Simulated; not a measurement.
Computed results, one entry a study.

## Pnnm (COD entry) AlH3, size series (432 atoms): geometry optimisation

The cell holds 432 atoms: 108 Al and 324 H. Cell: a = 16.142 Å, b = 14.711 Å, c = 17.325 Å, α = 90.0°, β = 90.0°, γ = 90.0°. It derives from AlH3 (Pnnm, COD entry), repeated 3×2×3. Pnnm (COD entry) AlH3 (cell 5.381, 7.356, 5.775, 90, 90, 90), 3 x 2 x 3 conventional cells; ideal positions; then relaxed.

| Item | Value |
| --- | --- |
| method | Kohn-Sham DFT, PBE, PAW (set soft_2), plane waves |
| program | unnamed code |
| settings of one run | cutoff 420 eV, 1×1×1 k-mesh, fixed occupations, threads 4, repeats 1×1×1 |
| cost | 3 runs, 12 min in all on 4 threads of Arm Neoverse V1, shared host (the runs of this entry) |
| notes | One k-point samples the zone, so gaps and level spacings can miss the band edges. The program’s warnings: gemm arenas ram narrowed and structure snapped to symmetry. |
| energy change in the relaxation | -35.63 meV/atom |
| r.m.s. displacement | 0.18 Å |
| largest displacement | 0.331 Å |
| free energy per atom | -146.2776 eV/atom |
| density | 1.308 g/cm³ |
| pressure | 1.291 GPa |
| r.m.s. force component | 0.00706 eV/Å |
| spacing of highest filled and lowest empty level | 3.411 eV |
| wall time of the 3 DFT runs | 12 min |

Relaxation lowers the energy by 35.6 meV/atom and moves atoms by 0.18 Å r.m.s.; the r.m.s. force component goes from 0.36 to 0.0071 eV/Å, the pressure goes from 0.19 to 1.3 GPa, and the gap from 3.33 to 3.41 eV. By the final cutoffs no bond was broken or made. First to last step the energy falls by 15.392 eV; the largest move, 0.33 Å, is that of H21, with 71 other atoms within 2 % of it.

[Hosts, paths, dates, database ids (printed as entryN), source tags and the programs' standing remarks are cut or masked in the printed files.]
